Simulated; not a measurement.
# F_i (4-fold void) in YF3 (Pnma), charge +1, part 2 of 2

Wanted: the geometry of F_i (4-fold void) at charge +1 in YF3 (Pnma), and the states that it brings. We take a cell of 64 host atoms with 1 F put in.

Plane-wave PAW DFT, PBEsol; relaxation and single points of a defect supercell at fixed charge in a uniform background.

So far: Set-up; Geometry, PBEsol.

### Step 2. Geometry, PBEsol (continued)

Level of this step: plane-wave PAW DFT, PBEsol; relaxation of all atoms of a defect supercell at fixed charge in a uniform background.

The steps of the relaxation:

```csv
step,energy less that of the first step (eV),largest force component (eV/Å)
1,0.0000,4.5025
2,-2.2210,1.3842
3,-2.7058,0.4349
4,-2.7137,0.3672
5,-2.7685,0.0563
6,-2.7717,0.0130
```

The atoms that moved most (Å, from the sites as typed, ahead of the random displacement, the mean shift of all atoms taken out):

```csv
atom,dx,dy,dz,length
F65,-0.435,-0.032,-0.005,0.436
F19,-0.019,0.229,0.078,0.242
F53,0.033,-0.223,-0.077,0.239
F43,0.146,-0.014,-0.053,0.156
F29,-0.135,0.014,0.053,0.146
Y5,0.015,0.071,0.111,0.132
Y35,-0.002,-0.068,-0.109,0.128
F9,0.090,0.031,0.035,0.102
```

The largest force component ends at 0.0130 eV/Å, within the tolerance of 0.02 eV/Å. The energy fell by 2.77 eV, counted from the randomly displaced start.

Neighbours of F65 at the end:

```csv
atom,distance (Å)
F19,1.999
F53,2.000
F9,2.060
F63,2.066
F29,2.373
F43,2.373
Y3,2.758
Y37,2.771
```

### Step 3. Single point on the relaxed structure

The relaxed structure is kept and the sampling changed to a 2×2×2 shifted mesh. This run also reports how far each state near the gap is spread, and the spin density at the nuclei.

The sampling is now a 2×2×2 shifted mesh.

Input file qp1_M2.point/input.yaml:

```yaml
crystal:
  checkpoint: "../qp1_M2.relax.run"
  host: checkpoint
total_charge: 1
basis:
  ecutwfc: 420
  xc_grid: 2
hamiltonian:
  xc: pbesol
kpoints:
  mp_grid: { grid: [2, 2, 2], shift: [0.5, 0.5, 0.5] }
magnetization:
  spin_polarized: true
  initial_magnetization: 2
  spin_locking: { lock_magnetization: hard }
scf:
  occupations: { method: fermi_dirac, width: 0.01 }
  max_iter: 60
output:
  forces: true
  eigenvalues: true
  charged_corrections:
    epsilon: [2.82, 2.74, 2.68]
    static_epsilon: [10.04, 9.91, 15.72]
    defect_position: [0.287349, 0.217469, 0.00173]
  eigenstates: { localisation: true }
  populations: true
  efg: {}
checkpoint:
  read: "../qp1_M2.relax.run"
  write: "../qp1_M2.point.run"
  compress: false
  write_wavefunctions: false
  write_every: 100000
```

On the command line:

```
> dft run input.yaml --threads 4 --pin off --max-ram 7536MiB --backend cpu --events-out ev --progress --plain --runs-dir out
```

Numbers of over 12 decimals in the logs are rounded to 6 here.

Log:

```text
[...]
crystal.checkpoint: the structure is that of <dir>, a `relax` run, at its step 6: its result, under pbesol at a charge of 1 e; 65 atoms read, 0 with a starting moment; crystal.structure_sha256 for this input is
Y: output.efg is read without spin–orbit coupling, which moves field gradients at and beside such atoms by some per cent and up to a factor of two; PAW files take it under magnetization.noncollinear and magnetization.spin_orbit
[...]
Crystal: 65 atoms, lattice volume = 756.720 Å³
Basis set: ecut = 420 eV, 14795 PW (Γ), exchange–correlation on 128×128×120 points (8 copies of the dense FFT grid, shifted against one another)
Bands: 325, of which v1, the nominal top of the filled ones, is band 259 counted from 1 (258 counted from 0)
Symmetry: 1 space group operations
[...]
k-points: 4 of 8 (time reversal used)
[...]
Stability of the state it starts from, as read at its close in the collinear treatment: not read negative (Ritz values of 1 − χ₀K, real part plus size of imaginary part, from 0.98 to 1.0, by its mixing steps under no symmetry); [...]
Starting moments: Σ|m| = 2 μB on 65 of 65 sites; this step starts from the density that it was given
[...]
iter 1 solved again at ethr=4.90e-8 eV; its pass at ethr=3.10e-3 eV (dr2=2.54e-4 eV) is discarded
[...]
SCF iter   5: F=-100076.094849 eV  HF=-100076.094849 eV  |F-HF|=2.02e-8  |Δ(HF+E_count)|=   4.11e-8  Δρ=2.23e-6 (↑1.69e-6 ↓2.23e-6)  dr2=6.47e-8  dr2_m=4.03e-9  M=2.000 μB ∫|m|=2.166 μB  ethr=1.93e-11  ⟨swp⟩=3.0  Hψ=6648  notcnv=0
SCF 1 converged in 5 iterations: F = -100076.094849 eV  dr2 = 6.47e-8
[...]
SCF converged after 5 iterations
Magnetization: 2.0000 μB (260.0000 up, 258.0000 down)
Absolute magnetization: 2.1677 μB (∫|ρ↑−ρ↓|, with the PAW one-centre terms)
[...]
Per-site moments (μB) at R_I (Å): [(-0.000163613, 0.935411), (5.429385707217866e-6, 0.930055), (-0.0013013, 0.915561), [... 62 left out ...]
Free energy (F): -100076.094849 eV
[...]
Internal energy: -100076.094849 eV  (E = F + TS)
E sigma→0 (E₀):  -100076.094849 eV
Fermi energy:    5.951337 (↑ 9.603821, ↓ 5.950153) eV
[...]
--- Forces (eV/Å), atoms counted from 1 ---
  atom   1  Y      0.00436789    -0.00137672     0.00766978
  atom   2  Y     -0.00865732     0.00310805     0.00494586
  [... 4 atoms left out ...]
  atom   7  Y     -0.00526811    -0.00062154     0.00265105
  [... 1 atom left out ...]
  atom   9  F     -0.00594695    -0.00171859    -0.00217050
  [... 9 atoms left out ...]
  atom  19  F     -0.00998379     0.00112398    -0.00122440
  [... 9 atoms left out ...]
  atom  29  F      0.01335504     0.00723248     0.00851354
  [... 7 atoms left out ...]
  atom  37  Y     -0.00460058    -0.00473344     0.00087668
  [... 3 atoms left out ...]
  atom  41  F      0.00234656     0.00840143     0.00064247
  [... 1 atom left out ...]
  atom  43  F     -0.01115968    -0.00270946    -0.00937340
  [... 9 atoms left out ...]
  atom  53  F      0.00881140    -0.00872071     0.00141391
  [... 9 atoms left out ...]
  atom  63  F     -0.00045626     0.00683586    -0.00551076
  [... 1 atom left out ...]
  atom  65  F     -0.00023209    -0.00347357     0.00146977
  max |Σ_I F_I| component: 3.46e-5 eV/Å
--- PAW observables at the nuclei: V_zz in 10²¹ V/m², potentials from the cell's mean, atoms counted from 1 ---
  [... 12 lines on atoms farther from the defect left out ...]
  atom   7  Y  V_zz =    +5.630624   η = 0.5938   by run symmetry: allowed
            electrostatic potential = -5714.333178 V   contact ρ = 443144.605599 e/Å³   contact ρ_s (e/Å³): all electrons -0.059421, valence -0.059375
  [... 2 lines on atoms farther from the defect left out ...]
  atom   9  F  V_zz =    +7.863518   η = 0.4263   by run symmetry: allowed
[...]
atom  19  F  V_zz =    +8.702655   η = 0.4473   by run symmetry: allowed
[...]
atom  29  F  V_zz =    -4.862978   η = 0.6961   by run symmetry: allowed
[...]
atom  37  Y  V_zz =    +8.741223   η = 0.4083   by run symmetry: allowed
[...]
atom  41  F  V_zz =    -5.186171   η = 0.4922   by run symmetry: allowed
[...]
atom  43  F  V_zz =    -4.871812   η = 0.6973   by run symmetry: allowed
[...]
atom  53  F  V_zz =    +8.634754   η = 0.4487   by run symmetry: allowed
[...]
atom  63  F  V_zz =    +7.504197   η = 0.4382   by run symmetry: allowed
[...]
atom  65  F  V_zz =   -21.809057   η = 0.0701   by run symmetry: allowed
[...]
F Makov-Payne    = n/a  (the rows are of the electrons' constant alone; dft place-levels tells what screens the charge)
[...]
--- Band table (eV; the first three rows and the last of 8) ---
[...]
[... further k-points left out ...]
--- Löwdin populations: 65 sites ---
  site symbol       q [e]    m [muB]
     0      Y      9.6131    -0.0010
     1      Y      9.6191    -0.0002
  [... 4 atoms left out ...]
     6      Y      9.6208    -0.0081
  [... 1 atom left out ...]
     8      F      7.3118     0.2594
  [... 9 atoms left out ...]
    18      F      7.3191     0.2837
  [... 9 atoms left out ...]
    28      F      7.4209     0.0032
  [... 7 atoms left out ...]
    36      Y      9.6109    -0.0078
  [... 3 atoms left out ...]
    40      F      7.4229     0.0003
  [... 1 atom left out ...]
    42      F      7.4212     0.0030
  [... 9 atoms left out ...]
    52      F      7.3199     0.2817
  [... 9 atoms left out ...]
    62      F      7.3151     0.2525
  [... 1 atom left out ...]
    64      F      7.0359     0.8325
  spilling = 0.002598 (of n_electrons = 518.000000)
```

It took 87 s on 4 threads of AMD EPYC 7R13 (Zen 3), shared host; peak memory 4.8 GiB.

Reading the cycles: dr2 is the Hartree energy of the density residual (eV), the measure of convergence; HF is the Harris–Foulkes estimate of the energy, which meets the free energy F at convergence.

Under PBEsol at a 2×2×2 shifted mesh the largest force component on this structure is 0.01 eV/Å.

From eigenstates.tsv, first k-point; energies on the run's zero. The participation number counts the atoms that a state is spread over, of 65; bands count from 0.

```csv
spin,band,energy (eV),occupation,participation,largest share on,share
down,252,5.561,1.00,25.1,F24,0.09
down,253,5.583,1.00,29.4,F23,0.06
down,254,5.608,1.00,22.4,F10,0.09
down,255,5.632,1.00,28.3,F22,0.07
down,256,5.636,1.00,23.6,F10,0.07
down,257,5.664,1.00,19.2,F56,0.10
down,258,6.211,0.00,3.6,F65,0.40
down,259,6.646,0.00,3.3,F65,0.40
down,260,13.557,0.00,7.7,Y37,0.26
down,261,13.673,0.00,14.4,Y3,0.18
down,262,13.753,0.00,19.4,Y7,0.12
up,254,5.549,1.00,25.9,F24,0.09
up,255,5.580,1.00,31.5,F23,0.06
up,256,5.606,1.00,21.3,F10,0.08
up,257,5.625,1.00,24.2,F55,0.08
up,258,5.637,1.00,30.9,F22,0.06
up,259,5.649,1.00,30.0,F20,0.06
up,260,13.548,0.00,7.7,Y37,0.26
up,261,13.661,0.00,13.1,Y3,0.19
up,262,13.748,0.00,19.1,Y7,0.12
up,263,13.770,0.00,21.9,Y8,0.13
up,264,13.813,0.00,25.3,Y6,0.09
```

Under PBEsol at the first k-point of a 2×2×2 shifted mesh, the highest filled state is spin down, spread over 19 of 65 atoms, and the lowest empty one, 0.55 eV above it, is spin down, spread over 4 of 65 atoms.

Valence electrons by atom (Löwdin), nearest atoms first, with the excess over far atoms of the same element, which can also hold differences between inequivalent host sites (the log counts sites from 0):

```csv
atom,distance from the centre (Å),electrons,excess
F65,0.44,7.036,-0.382
F9,1.85,7.312,-0.106
F43,1.96,7.421,0.003
F53,2.04,7.320,-0.098
F19,2.05,7.319,-0.099
F63,2.34,7.315,-0.103
Y37,2.65,9.611,-0.004
Y7,2.66,9.621,0.006
```

The largest moments in the atoms' spheres: F65 0.82, F19 0.27, F53 0.27, F9 0.25, F63 0.24, F11 0.02 μB.

Isotropic hyperfine couplings from the contact spin densities (Fermi contact term with core polarisation, no dipolar part), the largest:

```csv
atom,isotope,distance from the centre (Å),contact spin density (e/Å³),A (MHz)
F53,19F,2.04,0.236,73.4
F19,19F,2.05,0.235,73.3
F9,19F,1.85,0.160,49.9
F63,19F,2.34,0.158,49.2
F65,19F,0.44,0.116,36.1
F43,19F,1.96,-0.0222,-6.9
F29,19F,2.79,-0.0220,-6.9
F11,19F,4.19,0.0140,4.4
F61,19F,4.65,0.0134,4.2
F48,19F,4.51,0.0105,3.3
```

### Step 4. A faulty input

The same state is set up once more, with less care.

Input file qp1_M2.try0/input.yaml:

```yaml
crystal:
  lattice:
    - [6.33103595, 6.83936158, 0.0]
    - [-6.33103595, 6.83936158, 0.0]
    - [0.0, 0.0, 8.73806167]
  atoms:
    - { symbol: "Y", position: [0.19073376, 0.56137533, 0.46663953] }
    - { symbol: "Y", position: [0.69070651, 0.0566125, 0.4662066] }
    - { symbol: "Y", position: [0.05380781, 0.19511807, 0.22428867] }
    - { symbol: "Y", position: [0.56295052, 0.68908228, 0.22058294] }
    - { symbol: "Y", position: [0.44679167, 0.31358353, 0.29222246] }
    - { symbol: "Y", position: [0.94233233, 0.80946908, 0.27837108] }
    - { symbol: "Y", position: [0.31513729, 0.93204136, 0.0306212] }
    - { symbol: "Y", position: [0.80671016, 0.44227526, 0.0241988] }
    - { symbol: F, position: [0.31038346, 0.13109197, 0.19191158] }
    - { symbol: F, position: [0.80290536, 0.63460732, 0.18699221] }
    - { symbol: F, position: [0.44632973, 0.1138929, 0.43963685] }
    - { symbol: F, position: [0.95065096, 0.61443983, 0.43819613] }
    - { symbol: F, position: [0.36507935, 0.69641808, 0.0595562] }
    - { symbol: F, position: [0.86584335, 0.2014897, 0.06004336] }
    - { symbol: F, position: [0.38834628, 0.55274436, 0.31323002] }
    - { symbol: F, position: [0.88580875, 0.05035492, 0.30738717] }
    - { symbol: F, position: [0.38659724, 0.86370243, 0.2922066] }
    - { symbol: F, position: [0.88562703, 0.36168364, 0.29975494] }
    - { symbol: F, position: [0.37865893, 0.40480198, 0.0525817] }
    - { symbol: F, position: [0.86732484, 0.88634909, 0.04299209] }
    - { symbol: F, position: [0.13665582, 0.11439331, 0.45437183] }
    - { symbol: F, position: [0.63704314, 0.61223368, 0.45589104] }
    - { symbol: F, position: [0.11654967, 0.63913606, 0.20423976] }
    - { symbol: F, position: [0.6139435, 0.13705962, 0.20888784] }
    - { symbol: F, position: [0.11758592, 0.95423747, 0.18885219] }
    - { symbol: F, position: [0.61716599, 0.44742731, 0.19083427] }
    - { symbol: F, position: [0.13720648, 0.80141024, 0.43693052] }
    - { symbol: F, position: [0.63636962, 0.30119282, 0.44410303] }
    - { symbol: F, position: [0.04132357, 0.39759436, 0.06594799] }
    - { symbol: F, position: [0.55444105, 0.88121526, 0.06261698] }
    - { symbol: F, position: [0.20319604, 0.36293994, 0.30688454] }
    - { symbol: F, position: [0.70099255, 0.86232154, 0.30959901] }
    - { symbol: "Y", position: [0.18591997, 0.56699872, 0.9670958] }
    - { symbol: "Y", position: [0.69432349, 0.05678439, 0.97344533] }
    - { symbol: "Y", position: [0.05443337, 0.18564619, 0.70580256] }
    - { symbol: "Y", position: [0.558773, 0.68959199, 0.71933617] }
    - { symbol: "Y", position: [0.44726557, 0.30395111, 0.77343793] }
    - { symbol: "Y", position: [0.93817289, 0.80999387, 0.77716175] }
    - { symbol: "Y", position: [0.3103413, 0.93772078, 0.53107832] }
    - { symbol: "Y", position: [0.81056047, 0.44243463, 0.5315617] }
    - { symbol: F, position: [0.29794262, 0.136038, 0.69081763] }
    - { symbol: F, position: [0.80012693, 0.63673565, 0.68819384] }
    - { symbol: F, position: [0.45953401, 0.10153926, 0.93188342] }
    - { symbol: F, position: [0.94663551, 0.61788856, 0.93518156] }
    - { symbol: F, position: [0.36399267, 0.69762448, 0.56074258] }
    - { symbol: F, position: [0.8648453, 0.19786604, 0.55390841] }
    - { symbol: F, position: [0.38332391, 0.54484842, 0.80877685] }
    - { symbol: F, position: [0.88413388, 0.05159441, 0.8071353] }
    - { symbol: F, position: [0.38452103, 0.85982904, 0.79355679] }
    - { symbol: F, position: [0.88715733, 0.36214135, 0.78891589] }
    - { symbol: F, position: [0.36446079, 0.38462714, 0.54332542] }
    - { symbol: F, position: [0.86422904, 0.88678341, 0.54180578] }
    - { symbol: F, position: [0.12283495, 0.09455243, 0.94532542] }
    - { symbol: F, position: [0.63363501, 0.61273723, 0.95481078] }
    - { symbol: F, position: [0.11437172, 0.63527652, 0.70551141] }
    - { symbol: F, position: [0.61556488, 0.13716363, 0.69823336] }
    - { symbol: F, position: [0.11283739, 0.9464518, 0.68453633] }
    - { symbol: F, position: [0.61521753, 0.44874881, 0.69033735] }
    - { symbol: F, position: [0.13598181, 0.80262605, 0.93816968] }
    - { symbol: F, position: [0.63522881, 0.29759213, 0.93763712] }
    - { symbol: F, position: [0.05488466, 0.38531517, 0.55849593] }
    - { symbol: F, position: [0.55053126, 0.88467613, 0.55956473] }
    - { symbol: F, position: [0.19124215, 0.36724856, 0.80693821] }
    - { symbol: F, position: [0.6982968, 0.86444196, 0.81074093] }
    - { symbol: F, position: [0.25069786, 0.24947993, 8.45e-05] }
  host:
    repeats: [1, 1, 2]
    atoms:
      - { symbol: "Y", position: [0.19045052, 0.55954948, 0.93865484] }
      - { symbol: "Y", position: [0.69045052, 0.05954948, 0.93865484] }
      # ... 30 more atoms of the perfect host
total_charge: 1
basis:
  ecutwfc: 420
  xc_grid: 2
hamiltonian:
  xc: pbesol
kpoints:
  mp_grid: { grid: [1, 1, 1], shift: [0.25, 0.25, 0.25] }
magnetization:
  spin_polarized: true
  initial_magnetization: 2
  spin_locking: { lock_magnetization: hard }
scf:
  max_iter: 50
output:
  forces: true
  eigenvalues: true
  charged_corrections:
    epsilon: [2.82, 2.74, 2.68]
    static_epsilon: [10.04, 9.91, 15.72]
    defect_position: [0.287349, 0.217469, 0.00173]
```

Log:

```text
Error: YAML parse error: `scf.occupations.method` is required: fixed only where the cell keeps a band gap throughout the run, explicit beside scf.occupations.values (under evaluate: without them), else a smearing such as fermi_dirac (scf.occupations.width is [...]
```

The job ended after 0.03 s (4 threads; peak memory 0.03 GiB).

The input was rejected at the start.

The program's message: “Error: YAML parse error: `scf.occupations.method` is required: fixed only where the cell keeps a band gap throughout the run, explicit beside scf.occupations.values (under evaluate: without them), els …”

The fault put into the input: no occupation method.

What was changed: scf.occupations = null (was {"method": "fixed"}).

From the caveats of place-levels on the PBEsol run of this state at a 2×2×2 shifted mesh, each cut to its opening words:

- charge +1 (2 μB): it parts from the run at its places by a charge that spreads by about 1.6 Å along one vector (1.5 Å or more is wide), by its potential at epsilon [2.82, 2.74, [...]
- charge +1 (2 μB): flagged: stability check not made

### Step 5. Outcome

| Item | Value |
| --- | --- |
| charge | +1 |
| total moment | 2.00 μB, locked in the input |
| energy gained in the first finished relaxation of this state as set up | 2.77 eV, from the start as set up |
| largest displacement from the places given at the start | 0.44 Å |
| neighbours of F65 | F 2.00, F 2.00, F 2.06, F 2.07, F 2.37, F 2.37 Å |
| highest filled state at the first k-point | spin down, spread over 19 of 65 atoms |
| lowest empty state at the first k-point | 0.55 eV above it, spin down, spread over 4 of 65 atoms |
| largest moment in an atom's sphere | 0.82 μB on F65 |

At charge +1 the cell relaxes by 2.77 eV from its start (a figure that depends in part on that start) in its first finished relaxation; after the last one (PBEsol) atoms stand up to 0.44 Å from the places given at the start; at the first k-point the highest filled state is spread over 19 of 65 atoms and the lowest empty one lies 0.55 eV above it. place-levels (PBEsol) holds charge +1 at 2 μB (lowest) and 0 μB (0.04 eV over the lowest), and puts (+1/0) at -0.02 eV above the valence top, with a gap of 7.89 eV. The energy fell by 2.772 eV from the randomly displaced start; against the sites as typed, F65 ends farthest off, by 0.44 Å, once the mean shift is taken out. Against a neutral run at the same places, place-levels reads the difference in charge as wide (1.57 Å where it is widest against the cell, wide from 1.51 Å); the carrier so read can be that of either run. Limits: the images are only 8.7 Å apart; PBEsol makes the gap too small and tends to spread out bound carriers.

[Logs are printed without paths, hosts, clocks, repeated set-up lines and the standing remarks that a program may print on its own settings, such as how far it seeks lower states.]

[Hosts, paths, dates, database ids (printed as entryN), source tags and the programs' standing remarks are cut or masked in the printed files.]

[A defect's name tells the site on which it was built; relaxed atoms can leave that site.]

[For some hosts the program warned that the k-mesh of the response run may be too coarse for force constants and the static dielectric constant; such warnings are not shown here.]
